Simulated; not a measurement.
## MgTe: what the settings do to the optical spectrum

Aim: to see which settings the spectrum of MgTe depends on, and what each costs.

Main program and level: unnamed code; DFT, LDA, plane-wave PAW, default files, scalar-relativistic, independent-particle optical response without local fields.

## 1. The structure

It takes space group P6_3mc (No. 186, hexagonal). Conventional cell: a = 4.520 Å, b = 4.520 Å, c = 7.330 Å, α = 90.00°, β = 90.00°, γ = 120.00°. Te has 4 Mg at 2.74 to 2.82 Å nearest. Nearest to Mg lie 4 Te at 2.74 to 2.82 Å. Farther neighbours and most contacts between anions are not listed.

## 2. Spectrum

The spectrum is a sum over vertical transitions between filled and empty bands at the fixed density, so many empty bands are needed.

The input, input.yaml:

```yaml
crystal:
  lattice:
    - [4.52, 0.0, 0.0]
    - [-2.26, 3.9144348251, 0.0]
    - [0.0, 0.0, 7.33]
  atoms:
    - { symbol: Te, position: [0.6666666667, 0.3333333333, 0.885] }
    - { symbol: Te, position: [0.3333333333, 0.6666666667, 0.385] }
    - { symbol: Mg, position: [0.6666666667, 0.3333333333, 0.5] }
    - { symbol: Mg, position: [0.3333333333, 0.6666666667, 0.0] }
kpoints:
  mp_grid: { grid: [6, 6, 4] }
scf:
  occupations: { method: fixed }
hamiltonian:
  xc: lda
  pseudopotentials: { kind: paw }
output:
  optics:
    e_range: [0, 14]
    de: 0.05
    sigma: 0.1
    nscf_kmesh: { grid: [6, 6, 3] }
    bands: { spectra_wanted_up_to: 14 }
```

The run is started by

```sh
$ dft run input.yaml --threads 4 --pin off --max-ram 8192MiB --backend cpu --events-out ev --progress --plain --runs-dir out
```

Numbers of over 12 decimals in the logs are rounded to 6 here.

Output:

```text
[...]
Crystal: 4 atoms, lattice volume = 129.691 Å³
Basis set: ecut = 420 eV, 2539 PW (Γ)
Bands: 32, of which v1, the nominal top of the filled ones, is band 26 counted from 1 (25 counted from 0)
[...]
Space group: P63mc (ITA 186), of the structure as read, at distance tolerance 5.1e-5 Å
k-points: 21 of 144 (time reversal used)
[...]
preconditioner: auto → Resta (q_TF=auto, 2.343 Å⁻¹)  ε∞=3.3  [insulator: Δε(μ)=2.320 eV  Ē_g=8.648 eV  n_scr=22 (ndim 8)  ℏωp=13.0 eV  f_vac=0.097  ε∞_Penn≈3.3]
[...]
SCF 1 converged in 9 iterations: F = -17460.969646 eV  dr2 = 2.50e-12
[...]
SCF converged after 9 iterations
Free energy (F): -17460.969646 eV
[...]
Fermi energy:    4.563593 eV
[...]
(head of the table of spectra)
# eps_inf(xx yy zz) = 6.299430 6.299430 6.438447
# eps_inf_bands = all
# eps_inf_summed_bands(xx yy zz) = 6.237027 6.237027 6.375167
# eps_inf_completed(xx yy zz) = 6.299430 6.299430 6.438447
# k_sum = mesh_cells
# eps2_relative_error = 0.0011
# eps_inf_relative_error = 0.0037
# f_sum_n_eff(xx yy zz) = 22.067704 22.067704 22.012632 of n_electrons = 52.000000
# f_sum_n_eff_momentum_only(xx yy zz) = 15.204576 15.204576 15.154800
# n_bands = 64
# n_bands_set_by = photon_energy
# valid_up_to_ev = 21.181258
# evaluated_top_ev = 98.100000
# all_electron_strengths = true
# band_completion = completed
# lanczos_steps = 8
# wanted_up_to_ev = 14.000000
# change_inside_cells = 0.0009 (estimated)
```

Wall time 72 s (4 threads of Intel Xeon at 2.50GHz (Skylake/Cascade Lake), shared host); peak memory 1 GiB.

This step gave:

| Item | Value |
| --- | --- |
| electronic dielectric constant ε∞, mean over x, y and z (by symmetry where fewer were run) | 6.346 |
| absorption onset, first axis (α over 10⁴ cm⁻¹, or the direct gap if that lies higher) | 2.500 eV |
| main peak of Im epsilon, first axis | 4.442 eV |
| photocurrent from vertical transitions in a film 500 nm thick on a perfect mirror (two passes), AM1.5G, no front reflection, all carriers collected | 6.411 mA/cm² |
| least direct gap on the mesh | 2.317 eV |
| bands summed | 64 |
| spectra valid up to | 21.18 eV |
| program's estimate of the k-sum error in Im epsilon | 0.11 % |
| electrons in the f-sum | 22.07 |

The Im ε has structure finer than the step of the table below, so its rows give means over 0.5 eV, whole bins alone (the curve runs from 0 to 14 eV). Peaks (eV: height): E ∥ x or y 4.45: 21.6; E ∥ z 4.30: 18.5, 5.10: 13.2.

The Im ε by photon energy; means over each step:

```csv
photon energy (eV),E ∥ x or y,E ∥ z
1.5,0,0
2.0,2.6e-5,0.00369
2.5,0.279,0.570
3.0,0.937,1.20
3.5,2.87,3.48
4.0,9.46,13.5
4.5,17.9,13.7
5.0,10.3,11.4
5.5,9.94,9.83
6.0,8.34,7.83
6.5,7.06,6.41
7.0,4.72,4.48
7.5,3.36,3.38
8.0,2.58,2.63
8.5,1.81,1.66
9.0,1.35,1.27
9.5,1.05,1.06
10.0,0.804,0.867
10.5,0.630,0.716
11.0,0.483,0.568
11.5,0.417,0.500
12.0,0.407,0.449
12.5,0.455,0.394
13.0,0.467,0.363
13.5,0.384,0.345
```

## 3. Scissors of 0.4 eV

A scissors shift moves all empty bands up rigidly, as a cheap stand-in for the quasiparticle correction.

Changes to input.yaml since step 2:

```diff
@@ -22,2 +22,3 @@
     sigma: 0.1
+    scissors: 0.4
     nscf_kmesh: { grid: [6, 6, 3] }
```

Output:

```text
[...]
Crystal: 4 atoms, lattice volume = 129.691 Å³
Basis set: ecut = 420 eV, 2539 PW (Γ)
Bands: 32, of which v1, the nominal top of the filled ones, is band 26 counted from 1 (25 counted from 0)
[...]
k-points: 21 of 144 (time reversal used)
[...]
SCF 1 converged in 9 iterations: F = -17460.969646 eV  dr2 = 2.50e-12
[...]
SCF converged after 9 iterations
Free energy (F): -17460.969646 eV
[...]
Fermi energy:    4.563593 eV
[...]
(head of the table of spectra)
# eps_inf(xx yy zz) = 5.913924 5.913924 6.033195
# eps_inf_bands = all
# eps_inf_summed_bands(xx yy zz) = 5.850655 5.850655 5.969183
# eps_inf_completed(xx yy zz) = 5.913924 5.913924 6.033195
# k_sum = mesh_cells
# eps2_relative_error = 0.0011
# eps_inf_relative_error = 0.0037
# f_sum_n_eff(xx yy zz) = 21.789134 21.789134 21.728925 of n_electrons = 52.000000
# f_sum_n_eff_momentum_only(xx yy zz) = 15.144037 15.144037 15.094473
# n_bands = 63
# n_bands_set_by = photon_energy
# valid_up_to_ev = 21.185849
# evaluated_top_ev = 98.200000
# all_electron_strengths = true
# band_completion = completed
# lanczos_steps = 8
# wanted_up_to_ev = 14.000000
# change_inside_cells = 0.0009 (estimated)
```

It took 68 s on 4 threads; peak memory 0.98 GiB.

Numbers from this step:

* electronic dielectric constant ε∞, mean over x, y and z (by symmetry where fewer were run): 5.954
* absorption onset, first axis (α over 10⁴ cm⁻¹, or the direct gap if that lies higher): 2.885 eV
* main peak of Im epsilon, first axis: 4.842 eV
* photocurrent from vertical transitions in a film 500 nm thick on a perfect mirror (two passes), AM1.5G, no front reflection, all carriers collected: 2.658 mA/cm²
* least direct gap on the mesh: 2.717 eV
* bands summed: 63
* spectra valid up to: 21.19 eV
* electrons in the f-sum: 21.79

The runs together, line E ∥ x or y. Table of Im ε, E ∥ x or y by photon energy; read off at these points:

```
photon energy (eV)  base run  scissors of 0.4 eV
              2.00         0                   0
              2.50     0.235                   0
              3.00     0.942               0.475
              3.50      2.40                1.03
              4.00      8.65                3.51
              4.50      20.7                10.7
              4.85      10.3                21.6
              5.00      9.11                17.1
              5.25      11.1                10.3
              5.50      9.48                10.1
              6.00      8.41                9.86
              6.50      7.45                7.85
              7.00      4.57                7.00
              7.50      3.25                4.20
              8.00      2.49                3.22
              8.50      1.79                2.29
              9.00      1.36                1.64
              9.50      1.02                1.28
             10.00     0.791                1.01
             10.50     0.638               0.753
             11.00     0.480               0.605
             11.50     0.420               0.465
             12.00     0.393               0.399
             12.50     0.453               0.443
             13.00     0.470               0.460
             13.50     0.382               0.451
             14.00     0.301               0.362
```

ε∞ goes from 6.35 to 5.95, the least direct gap goes from 2.32 to 2.72 eV, the onset goes from 2.50 to 2.88 eV and the main peak goes from 4.44 to 4.84 eV, at about the same cost.

## 4. Scissors of 0.8 eV

Changes to input.yaml since step 3:

```diff
@@ -22,3 +22,3 @@
     sigma: 0.1
-    scissors: 0.4
+    scissors: 0.8
     nscf_kmesh: { grid: [6, 6, 3] }
```

Output:

```text
[...]
Crystal: 4 atoms, lattice volume = 129.691 Å³
Basis set: ecut = 420 eV, 2539 PW (Γ)
Bands: 32, of which v1, the nominal top of the filled ones, is band 26 counted from 1 (25 counted from 0)
[...]
k-points: 21 of 144 (time reversal used)
[...]
SCF 1 converged in 9 iterations: F = -17460.969646 eV  dr2 = 2.50e-12
[...]
SCF converged after 9 iterations
Free energy (F): -17460.969646 eV
[...]
Fermi energy:    4.563593 eV
[...]
(head of the table of spectra)
# eps_inf(xx yy zz) = 5.584019 5.584019 5.688053
# eps_inf_bands = all
# eps_inf_summed_bands(xx yy zz) = 5.519913 5.519913 5.623108
# eps_inf_completed(xx yy zz) = 5.584019 5.584019 5.688053
# k_sum = mesh_cells
# eps2_relative_error = 0.0012
# eps_inf_relative_error = 0.0038
# f_sum_n_eff(xx yy zz) = 21.520722 21.520722 21.443578 of n_electrons = 52.000000
# f_sum_n_eff_momentum_only(xx yy zz) = 15.084027 15.084027 15.029903
# n_bands = 62
# n_bands_set_by = photon_energy
# valid_up_to_ev = 21.185672
# evaluated_top_ev = 98.100000
# all_electron_strengths = true
# band_completion = completed
# lanczos_steps = 8
# wanted_up_to_ev = 14.000000
# change_inside_cells = 0.0008 (estimated)
```

Run time: 76 s. Hardware: 4 threads; peak memory 0.96 GiB; 4.6 min of CPU time.

This step gave:

| Quantity | Value |
| --- | --- |
| electronic dielectric constant ε∞, mean over x, y and z (by symmetry where fewer were run) | 5.619 |
| absorption onset, first axis (α over 10⁴ cm⁻¹, or the direct gap if that lies higher) | 3.274 eV |
| main peak of Im epsilon, first axis | 5.242 eV |
| photocurrent from vertical transitions in a film 500 nm thick on a perfect mirror (two passes), AM1.5G, no front reflection, all carriers collected | 0.9259 mA/cm² |
| least direct gap on the mesh | 3.117 eV |
| bands summed | 62 |
| program's estimate of the k-sum error in Im epsilon | 0.12 % |
| electrons in the f-sum | 21.52 |

The runs together, line E ∥ x or y. Im ε, E ∥ x or y against photon energy; read off at these points:

```
photon energy (eV)  base run  scissors of 0.8 eV
              2.00         0                   0
              2.50     0.235                   0
              3.00     0.942              5.4e-5
              3.50      2.40               0.631
              4.00      8.65                1.12
              4.50      20.7                5.48
              5.00      9.11                13.3
              5.25      11.1                21.6
              5.50      9.48                14.1
              6.00      8.41                10.9
              6.50      7.45                9.54
              7.00      4.57                7.43
              7.50      3.25                6.33
              8.00      2.49                3.96
              8.50      1.79                3.20
              9.00      1.36                2.19
              9.50      1.02                1.55
             10.00     0.791                1.22
             10.50     0.638               0.998
             11.00     0.480               0.713
             11.50     0.420               0.560
             12.00     0.393               0.455
             12.50     0.453               0.379
             13.00     0.470               0.462
             13.50     0.382               0.480
             14.00     0.301               0.439
```

ε∞ goes from 6.35 to 5.62, the least direct gap goes from 2.32 to 3.12 eV, the onset goes from 2.50 to 3.27 eV and the main peak goes from 4.44 to 5.24 eV, at about the same cost.

## 5. Scissors of 1.2 eV

The gap is opened by hand; the transitions move up and the static response falls.

Changes to input.yaml since step 4:

```diff
@@ -22,3 +22,3 @@
     sigma: 0.1
-    scissors: 0.8
+    scissors: 1.2
     nscf_kmesh: { grid: [6, 6, 3] }
```

Output:

```text
[...]
Crystal: 4 atoms, lattice volume = 129.691 Å³
Basis set: ecut = 420 eV, 2539 PW (Γ)
Bands: 32, of which v1, the nominal top of the filled ones, is band 26 counted from 1 (25 counted from 0)
[...]
k-points: 21 of 144 (time reversal used)
[...]
SCF 1 converged in 9 iterations: F = -17460.969646 eV  dr2 = 2.50e-12
[...]
SCF converged after 9 iterations
Free energy (F): -17460.969646 eV
[...]
Fermi energy:    4.563593 eV
[...]
(head of the table of spectra)
# eps_inf(xx yy zz) = 5.298032 5.298032 5.389989
# eps_inf_bands = all
# eps_inf_summed_bands(xx yy zz) = 5.231820 5.231820 5.322784
# eps_inf_completed(xx yy zz) = 5.298032 5.298032 5.389989
# k_sum = mesh_cells
# eps2_relative_error = 0.0012
# eps_inf_relative_error = 0.0037
# f_sum_n_eff(xx yy zz) = 21.009780 21.009780 20.900803 of n_electrons = 52.000000
# f_sum_n_eff_momentum_only(xx yy zz) = 14.957244 14.957244 14.914175
# n_bands = 60
# n_bands_set_by = photon_energy
# valid_up_to_ev = 20.647669
# evaluated_top_ev = 97.950000
# all_electron_strengths = true
# band_completion = completed
# lanczos_steps = 9
# wanted_up_to_ev = 14.000000
# change_inside_cells = 0.0008 (estimated)
```

It took 67 s on 4 threads; peak memory 0.99 GiB; 4.1 min of CPU time.

Read-outs, printed or worked out from the files:

```
electronic dielectric constant ε∞, mean over x, y and z (by symmetry where fewer were run)                                                          : 5.329
absorption onset, first axis (α over 10⁴ cm⁻¹, or the direct gap if that lies higher)                                                               : 3.665 eV
main peak of Im epsilon, first axis                                                                                                                 : 5.642 eV
photocurrent from vertical transitions in a film 500 nm thick on a perfect mirror (two passes), AM1.5G, no front reflection, all carriers collected : 0.2410 mA/cm²
least direct gap on the mesh                                                                                                                        : 3.517 eV
bands summed                                                                                                                                        : 60
spectra valid up to                                                                                                                                 : 20.65 eV
electrons in the f-sum                                                                                                                              : 21.01
```

The runs together, line E ∥ x or y. Table of Im ε, E ∥ x or y by photon energy; read off at these points:

```csv
photon energy (eV),base run,scissors of 1.2 eV
2.250,3.9e-4,0
2.500,0.235,0
2.750,0.692,0
3.000,0.942,0
3.250,1.17,0
3.500,2.40,0.00246
3.750,6.36,0.363
4.000,8.65,0.748
4.250,14.8,0.985
4.450,21.6,1.17
4.500,20.7,1.25
4.750,12.8,2.87
5.000,9.11,6.93
5.250,11.1,9.59
5.500,9.48,16.9
5.650,9.80,21.6
5.750,9.26,19.0
6.000,8.41,11.5
6.250,7.30,9.50
6.500,7.45,10.9
6.750,6.03,9.68
7.000,4.57,9.11
7.250,3.85,8.13
7.500,3.25,7.24
7.750,3.17,7.31
8.000,2.49,5.73
8.250,2.14,4.36
8.500,1.79,3.71
8.750,1.52,3.23
9.000,1.36,3.11
9.250,1.19,2.37
9.500,1.02,2.09
9.750,0.966,1.71
10.000,0.791,1.49
10.250,0.695,1.32
10.500,0.638,1.15
10.750,0.538,1.01
11.000,0.480,0.920
11.250,0.451,0.771
11.500,0.420,0.682
11.750,0.373,0.623
12.000,0.393,0.520
12.250,0.454,0.472
12.500,0.453,0.448
12.750,0.489,0.410
13.000,0.470,0.369
13.250,0.433,0.418
13.500,0.382,0.443
13.750,0.344,0.457
14.000,0.301,0.491
```

ε∞ goes from 6.35 to 5.33, the least direct gap goes from 2.32 to 3.52 eV, the onset goes from 2.50 to 3.67 eV and the main peak goes from 4.44 to 5.64 eV, at about the same cost.

## 6. Scissors of 1.6 eV

Changes to input.yaml since step 5:

```diff
@@ -22,3 +22,3 @@
     sigma: 0.1
-    scissors: 1.2
+    scissors: 1.6
     nscf_kmesh: { grid: [6, 6, 3] }
```

Output:

```text
[...]
Crystal: 4 atoms, lattice volume = 129.691 Å³
Basis set: ecut = 420 eV, 2539 PW (Γ)
Bands: 32, of which v1, the nominal top of the filled ones, is band 26 counted from 1 (25 counted from 0)
[...]
k-points: 21 of 144 (time reversal used)
[...]
SCF 1 converged in 9 iterations: F = -17460.969646 eV  dr2 = 2.50e-12
[...]
SCF converged after 9 iterations
Free energy (F): -17460.969646 eV
[...]
Fermi energy:    4.563593 eV
[...]
(head of the table of spectra)
# eps_inf(xx yy zz) = 5.047567 5.047567 5.129723
# eps_inf_bands = all
# eps_inf_summed_bands(xx yy zz) = 4.980340 4.980340 5.061625
# eps_inf_completed(xx yy zz) = 5.047567 5.047567 5.129723
# k_sum = mesh_cells
# eps2_relative_error = 0.0012
# eps_inf_relative_error = 0.0038
# f_sum_n_eff(xx yy zz) = 20.753074 20.753074 20.645750 of n_electrons = 52.000000
# f_sum_n_eff_momentum_only(xx yy zz) = 14.890430 14.890430 14.857245
# n_bands = 59
# n_bands_set_by = photon_energy
# valid_up_to_ev = 20.605760
# evaluated_top_ev = 98.050000
# all_electron_strengths = true
# band_completion = completed
# lanczos_steps = 8
# wanted_up_to_ev = 14.000000
# change_inside_cells = 0.0007 (estimated)
```

The job ended after 68 s (4 threads; peak memory 0.97 GiB; 4.2 min of CPU time).

This step gave:

| Quantity | Value |
| --- | --- |
| electronic dielectric constant ε∞, mean over x, y and z (by symmetry where fewer were run) | 5.075 |
| absorption onset, first axis (α over 10⁴ cm⁻¹, or the direct gap if that lies higher) | 4.058 eV |
| main peak of Im epsilon, first axis | 6.042 eV |
| least direct gap on the mesh | 3.917 eV |
| bands summed | 59 |
| spectra valid up to | 20.61 eV |
| electrons in the f-sum | 20.75 |

The runs together, line E ∥ x or y. Table of Im ε, E ∥ x or y by photon energy; read off at these points:

| photon energy (eV) | base run | scissors of 1.6 eV |
| --- | --- | --- |
| 2.00 | 0 | 0 |
| 2.50 | 0.235 | 0 |
| 3.00 | 0.942 | 0 |
| 3.50 | 2.40 | 0 |
| 4.00 | 8.65 | 0.0449 |
| 4.50 | 20.7 | 0.849 |
| 5.00 | 9.11 | 1.64 |
| 5.25 | 11.1 | 4.42 |
| 5.50 | 9.48 | 7.59 |
| 6.00 | 8.41 | 21.1 |
| 6.50 | 7.45 | 9.54 |
| 7.00 | 4.57 | 9.95 |
| 7.50 | 3.25 | 8.89 |
| 8.00 | 2.49 | 7.31 |
| 8.50 | 1.79 | 5.13 |
| 9.00 | 1.36 | 3.42 |
| 9.50 | 1.02 | 2.83 |
| 10.00 | 0.791 | 1.96 |
| 10.50 | 0.638 | 1.43 |
| 11.00 | 0.480 | 1.07 |
| 11.50 | 0.420 | 0.839 |
| 12.00 | 0.393 | 0.663 |
| 12.50 | 0.453 | 0.496 |
| 13.00 | 0.470 | 0.438 |
| 13.50 | 0.382 | 0.368 |
| 14.00 | 0.301 | 0.439 |

ε∞ goes from 6.35 to 5.07, the least direct gap goes from 2.32 to 3.92 eV, the onset goes from 2.50 to 4.06 eV and the main peak goes from 4.44 to 6.04 eV, at about the same cost.

(Continued in part 2 of 2.)

[Logs are printed without paths, hosts, clocks, repeated set-up lines and the standing remarks that a program may print on its own settings, such as how far it seeks lower states.]

[Hosts, paths, dates, database ids (printed as entryN), source tags and the programs' standing remarks are cut or masked in the printed files.]
